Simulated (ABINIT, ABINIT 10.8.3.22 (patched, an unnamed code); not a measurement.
# A GW run on K2LiAlH6 (Fm-3m) in ABINIT, with inputs changed

Aim: change inputs of a GW run on K2LiAlH6 (Fm-3m) and see what moves.

Calculated with ABINIT 10.8.3.22 (patched build); LDA and many-body steps on it, plane waves.

## (1) Set-up

Symmetry: Fm-3m, No. 225, cubic system. The conventional cell has a = 7.761 Å, b = 7.761 Å, c = 7.761 Å, α = 90.00°, β = 90.00°, γ = 90.00°. K has 12 H at 2.75 Å nearest. Nearest to Li lie 6 H at 2.11 Å. Al has 6 H at 1.77 Å nearest. H has 1 Al at 1.77 Å and 1 Li at 2.11 Å and 4 H at 2.50 Å and 4 K at 2.75 Å nearest. Farther neighbours are not listed.

Structure file:

```cif
data_structure
_symmetry_space_group_name_H-M 'Fm-3m'
_symmetry_Int_Tables_number 225
_cell_length_a 7.7607
_cell_length_b 7.7607
_cell_length_c 7.7607
_cell_angle_alpha 90.000
_cell_angle_beta 90.000
_cell_angle_gamma 90.000
_cell_volume 467.41
loop_
_atom_site_label
_atom_site_type_symbol
_atom_site_symmetry_multiplicity
_atom_site_Wyckoff_symbol
_atom_site_fract_x
_atom_site_fract_y
_atom_site_fract_z
_atom_site_occupancy
K1 K 8 c 0.25000 0.25000 0.75000 1
Li1 Li 4 b 0.50000 0.00000 0.00000 1
Al1 Al 4 a 0.00000 0.00000 0.00000 1
H1 H 24 e 0.22789 0.00000 0.00000 1
```

The cell and positions are those that the Materials Project relaxed with its own functionals (PBE, PBE+U or r2SCAN), kept fixed.

## (2) Screening, 2×2×2 mesh, 92 bands, screening to 114.3 eV

This step: ABINIT 10.8.3.22 (patched build); RPA screening on LDA, plane waves, norm-conserving pseudopotentials.

The RPA dielectric matrix is built and inverted for each q.

Contents of run.abi:

```
acell 3*1.0 Angstrom
rprim 
  -0.000000000000 3.880349530400 3.880349530400
  3.880349530400 0.000000000000 3.880349530400
  3.880349530400 3.880349530400 0.000000000000
ntypat 4
znucl 19 3 13 1
natom 10
typat 1 1 2 3 4 4 4 4 4 4
xred 
  0.750000000000 0.750000000000 0.750000000000
  0.250000000000 0.250000000000 0.250000000000
  0.500000000000 0.500000000000 0.500000000000
  0.000000000000 -0.000000000000 -0.000000000000
  0.772107360000 0.227892640000 0.227892640000
  0.772107360000 0.227892640000 0.772107360000
  0.227892640000 0.772107360000 0.772107360000
  0.227892640000 0.772107360000 0.227892640000
  0.227892640000 0.227892640000 0.772107360000
  0.772107360000 0.772107360000 0.227892640000
pp_dirpath "pseudos"
pseudos "K.upf, Li.upf, Al.upf, H.upf"
ecut 33
ngkpt 2 2 2
nshiftk 1
shiftk 0 0 0
kptopt 1
chksymbreak 0
istwfk *1
occopt 1
irdwfk 1
optdriver 3
nband 92
ecuteps 4.2
inclvkb 2
awtr 1
symchi 1
indata_prefix "in"
outdata_prefix "out"
tmpdata_prefix "tmp"
```

On the command line:

```console
abinit run.abi > log
```

The log of the run:

```text
.Version 10.8.3.22 of ABINIT. v10.8.2 released Aug 2026.

 Symmetries : space group Fm -3 m (#225); Bravais cF (face-center cubic)
[... echo of the input left out ...]
== DATASET  1 ==================================================================
-   mpi_nproc: 1, omp_nthreads: -1 (-1 if OMP is not activated)

--- !DatasetInfo
iteration_state: {dtset: 1, }
dimensions: {natom: 10, nkpt: 3, mband: 92, nsppol: 1, nspinor: 1, nspden: 1, mpw: 7144, }
cutoff_energies: {ecut:  33.0, pawecutdg:  -1.0, }
electrons: {nelect:   3.00000000E+01, charge:   0.00000000E+00, occopt:   1.00000000E+00, tsmear:   1.00000000E-02, }

 SCREENING: Calculation of the susceptibility and dielectric matrices

 Based on a program developped by R.W. Godby, V. Olevano, G. Onida, and L. Reining.
 Incorporated in ABINIT by V. Olevano, G.-M. Rignanese, and M. Torrent.
.Using double precision arithmetic ; gwpc =  8

[... cell and pseudopotentials left out ...]
--------------------------------------------------------------------------------

 ==== K-mesh for the wavefunctions ====
 Number of points in the irreducible wedge :     3
[... list of points left out ...]
 Together with 48 symmetry operations and time-reversal symmetry
 yields     8 points in the full Brillouin Zone.

 ==== Q-mesh for the screening function ====
 Number of points in the irreducible wedge :     3
[... list of points left out ...]
 Together with 48 symmetry operations and time-reversal symmetry
 yields     8 points in the full Brillouin Zone.

 setmesh: FFT mesh size selected  =    40x   40x   40
          total number of points  =        64000

 vcoul_init : cutoff-mode = AUXILIARY_FUNCTION
 q-points for optical limit:   1
     1)      0.000010    0.000020    0.000030

- screening: taking advantage of time-reversal symmetry
- Maximum band index for partially occupied states nbvw = 15
- Remaining bands to be divided among processors   nbcw = 77
- Number of bands treated by each node ~77

 Number of electrons calculated from density =   30.0000; Expected =   30.0000
 average of density, n =  0.038044
 r_s =    1.8445
 omega_plasma =   18.8147 [eV]

 calculating chi0 at frequencies [eV] :
  1    0.000000E+00    0.000000E+00
  2    0.000000E+00    1.881467E+01

--------------------------------------------------------------------------------
  q-point number  1        q = ( 0.000000, 0.000000, 0.000000) [r.l.u.]
--------------------------------------------------------------------------------
[... chi0 elements left out ...]
 For q-point:  0.000010 0.000020 0.000030
  dielectric constant =   4.2331
  dielectric constant without local fields =   4.8243

  Average fulfillment of the sum rule on Im[epsilon] for q-point    1 :     60.18  [%]
[... wings left out ...]
  q-point number  2        q = ( 0.500000, 0.000000, 0.000000) [r.l.u.]
--------------------------------------------------------------------------------
[... chi0 elements left out ...]
  Average fulfillment of the sum rule on Im[epsilon] for q-point    2 :     66.55  [%]

 [... 1 further q-points ...]
```

It took 29 s on 1 MPI rank of Arm Neoverse V2, shared host; peak memory 0.46 GiB.

Numbers from this step:

```
ε∞ with local fields, on this mesh, along the program's q direction : 4.233
the same without local fields                                       : 4.824
plasma frequency                                                    : 18.81 eV
plane waves in the screening matrix                                 : 331
```

Local fields lower ε∞ by 12 %. On a Γ-centred mesh this coarse the value itself is usually too large, while a short band sum pulls it down.

## (3) Base

The self-energy is evaluated for the states that the input lists, and the levels follow from it, in one-shot runs by the linearised quasiparticle equation.

This step: G0W0 on LDA, plane waves, norm-conserving pseudopotentials.

run.abi, as its differences from that of step 2:

```diff
@@ -31,8 +31,17 @@
 irdwfk 1
-optdriver 3
+optdriver 4
 nband 92
+gwcalctyp 0
+ecutsigx 33
+symsigma 1
+nkptgw 2
+kptgw 
+  0.5000000000 0.5000000000 0.0000000000
+  0.0000000000 0.0000000000 0.0000000000
+bdgw 
+  14 18
+  14 19
 ecuteps 4.2
-inclvkb 2
-awtr 1
-symchi 1
+irdscr 1
+ppmodel 1
 indata_prefix "in"
```

On the command line:

```console
abinit run.abi > log
```

The log of the run:

```text
.Version 10.8.3.22 of ABINIT. v10.8.2 released Aug 2026.

 Symmetries : space group Fm -3 m (#225); Bravais cF (face-center cubic)
[... echo of the input left out ...]
== DATASET  1 ==================================================================
-   mpi_nproc: 1, omp_nthreads: -1 (-1 if OMP is not activated)

--- !DatasetInfo
iteration_state: {dtset: 1, }
dimensions: {natom: 10, nkpt: 3, mband: 92, nsppol: 1, nspinor: 1, nspden: 1, mpw: 7144, }
cutoff_energies: {ecut:  33.0, pawecutdg:  -1.0, }
electrons: {nelect:   3.00000000E+01, charge:   0.00000000E+00, occopt:   1.00000000E+00, tsmear:   1.00000000E-02, }

 SIGMA: Calculation of the GW corrections

 Based on a program developped by R.W. Godby, V. Olevano, G. Onida, and L. Reining.
 Incorporated in ABINIT by V. Olevano, G.-M. Rignanese, and M. Torrent.
.Using double precision arithmetic ; gwpc =  8

[... cell and pseudopotentials left out ...]
--------------------------------------------------------------------------------

 ==== K-mesh for the wavefunctions ====
 Number of points in the irreducible wedge :     3
[... list of points left out ...]
 Together with 48 symmetry operations and time-reversal symmetry
 yields     8 points in the full Brillouin Zone.

 ==== Q-mesh for screening function ====
 Number of points in the irreducible wedge :     3
[... list of points left out ...]
 Together with 48 symmetry operations and time-reversal symmetry
 yields     8 points in the full Brillouin Zone.

 vcoul_init : cutoff-mode = AUXILIARY_FUNCTION
 q-points for optical limit:   1
     1)      0.000010    0.000020    0.000030
 setmesh: FFT mesh size selected  =    54x   54x   54
          total number of points  =       157464

 Number of electrons calculated from density =   30.0000; Expected =   30.0000
 average of density, n =  0.038044
 r_s =    1.8445
 omega_plasma =   18.8147 [eV]

 === KS Band Gaps ===
  >>>> For spin  1
   Minimum direct gap =   2.7262 [eV], located at k-point      :   0.0000  0.0000  0.0000
   Fundamental gap    =   2.1545 [eV], Top of valence bands at :   0.5000  0.5000  0.0000
                                       Bottom of conduction at :   0.0000  0.0000  0.0000
 SIGMA fundamental parameters:
 PLASMON POLE MODEL  1
 number of plane-waves for SigmaX                 7119
 number of plane-waves for SigmaC and W            331
 number of plane-waves for wavefunctions          7119
 number of bands                                    92
 number of independent spin polarizations            1
 number of spinorial components                      1
 number of k-points in IBZ                           3
 number of q-points in IBZ                           3
 number of symmetry operations                      48
 number of k-points in BZ                            8
 number of q-points in BZ                            8
 number of frequencies for dSigma/dE                 9
 frequency step for dSigma/dE [eV]                0.25
 number of omega for Sigma on real axis              0
 max omega for Sigma on real axis  [eV]           0.00
 zcut for avoiding poles [eV]                     0.10

 EPSILON^-1 parameters (SCR file):
 dimension of the eps^-1 matrix on file            331
 dimension of the eps^-1 matrix used               331
 number of plane-waves for wavefunctions          7119
 number of bands                                    92
 number of q-points in IBZ                           3
 number of frequencies                               2
 number of real frequencies                          1
 number of imag frequencies                          1

 matrix elements of self-energy operator (all in [eV])

 Perturbative Calculation

--- !SelfEnergy_ee
iteration_state: {dtset: 1, }
kpoint     : [   0.500,    0.500,    0.000, ]
spin       : 1
KS_gap     :    3.368
QP_gap     :    5.596
Delta_QP_KS:    2.228
data: !SigmaeeData |
     Band     E0 <VxcDFT>   SigX SigC(E0)      Z dSigC/dE  Sig(E)    E-E0       E
       14  -0.020 -10.407 -13.655   2.110   0.775  -0.290 -11.289  -0.882  -0.902
       15   2.200 -11.328 -14.264   1.949   0.800  -0.250 -12.117  -0.789   1.411
       16   5.569  -8.666  -3.769  -3.175   0.835  -0.198  -7.228   1.438   7.007
       17   6.928  -8.995  -3.828  -3.293   0.826  -0.211  -7.448   1.548   8.475
       18   6.928  -8.995  -3.828  -3.293   0.826  -0.211  -7.448   1.548   8.475

--- !SelfEnergy_ee
iteration_state: {dtset: 1, }
kpoint     : [   0.000,    0.000,    0.000, ]
spin       : 1
KS_gap     :    2.726
QP_gap     :    4.628
Delta_QP_KS:    1.902
data: !SigmaeeData |
     Band     E0 <VxcDFT>   SigX SigC(E0)      Z dSigC/dE  Sig(E)    E-E0       E
       14   1.629 -10.927 -13.778   1.927   0.805  -0.243 -11.671  -0.744   0.885
       15   1.629 -10.927 -13.778   1.927   0.805  -0.243 -11.671  -0.744   0.885
       16   4.355  -8.665  -4.226  -3.037   0.826  -0.211  -7.507   1.158   5.513
       17   7.342  -8.598  -3.679  -3.343   0.821  -0.218  -7.305   1.293   8.635
       18   7.342  -8.598  -3.679  -3.343   0.821  -0.218  -7.305   1.293   8.635
       19   7.342  -8.598  -3.679  -3.343   0.821  -0.218  -7.305   1.293   8.635

== END DATASET(S) ==============================================================
================================================================================

 -outvars: echo values of variables after computation  --------
           etotal      0.0000000000E+00
            nband          92
             nkpt           3
          spgroup         225
 [... the other variables as echoed above ...]

 Calculation completed.
```

Wall time 20 s (1 MPI rank); peak memory 0.44 GiB.

Numbers from this step:

```
G0W0 gap on the points computed              : 4.102 eV
starting gap on the mesh                     : 2.154 eV
k of the valence top                         : 0.5, 0.5, 0
k of the conduction bottom                   : 0, 0, 0
Z at the valence top                         : 0.8
Z at the conduction bottom                   : 0.826
least direct G0W0 gap on the computed points : 4.628 eV
```

The gap on the mesh goes from 2.15 eV to 4.10 eV, a correction of +1.95 eV.

(Continued in part 2 of 2.)

[Paths, hosts, dates, memory and timing lines, banners, echoed tables and standing remarks are left out of the program output.]

[Logs are printed without paths, hosts, clocks, repeated set-up lines and the standing remarks that a program may print on its own settings, such as how far it seeks lower states.]

[Runs of the session that timed out or met a known fault of the program may be left out.]

[Hosts, paths, dates, database ids (printed as entryN), source tags and the programs' standing remarks are cut or masked in the printed files.]

[G0W0 gaps are taken among the corrected bands and points alone; a level outside them can change the order at an edge.]

[Where the unnamed code stands beside ABINIT at settings called matched, ABINIT's density can come from a denser mesh and the files from another edition; pairs whose starting gaps differed by over 0.03 eV were left out, so agreement reads better than it is.]
